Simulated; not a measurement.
**GaN (F-43m): how ε∞ follows the gap**

The empty bands of GaN (F-43m) are shifted up rigidly by Δ, and ε∞ is computed for each shift.

Cell: a, b, c = 3.187, 3.187, 3.187 Å (primitive vectors), 2 atoms.

Method: PBE, independent particles, k-mesh 10×10×10 with interpolation inside its cells, Gaussian parameter 0.1 eV.

Launch of the response step: `dft run input.yaml --threads 4 --pin off --max-ram 8192MiB --backend cpu --events-out ev --progress --plain --runs-dir out`. The series took 60 s in all, on 4 threads of Intel(R) Xeon(R) Processor @ 2.50GHz (Skylake/Cascade Lake), on a shared host.

| Δ (eV) | ε∞ |
| --- | --- |
| 0.00 | 6.093 |
| 0.40 | 5.796 |
| 0.80 | ? |
| 1.20 | 5.317 |
| 1.60 | 5.120 |
| 2.00 | 4.942 |

With one effective transition at E₀ and fixed dipole strength, ε∞ − 1 = A/(E₀ + Δ), so 1/(ε∞ − 1) is linear in Δ.

Working, on the rows shown:

| x = Δ (eV) | y = 1/(ε∞ − 1) |
| --- | --- |
| 0 | 0.196348 |
| 0.4 | 0.208507 |
| 1.2 | 0.231642 |
| 1.6 | 0.242718 |
| 2 | 0.253678 |

Means: x̄ = 1.04, ȳ = 0.22658. Σ(x − x̄)(y − ȳ) = 0.07887, Σ(x − x̄)² = 2.752. Slope = 0.07887 / 2.752 = 0.02866; intercept = ȳ − slope · x̄ = 0.19677. Turned back into ε∞, the line misses the rows shown by at most 0.011.

Q: Predict the last column of the withheld row from the fit.

A: At x = 0.8 the line gives y = 0.2197, that is 5.552. The run gave 5.540, so the interpolation is off by 0.012, 1.0 % of the range in the table.

Refitted with all rows, the slope is 0.02862 and the intercept 0.19691. These give E₀ = intercept/slope = 6.9 eV, far above the least direct gap of 1.72 eV: most of the screening comes from transitions well over the edge. Over the first step ε∞ falls by 12 % per eV. Excitons are left out and so are local fields; PBE gaps are as a rule too small. Spin-orbit coupling is left out.
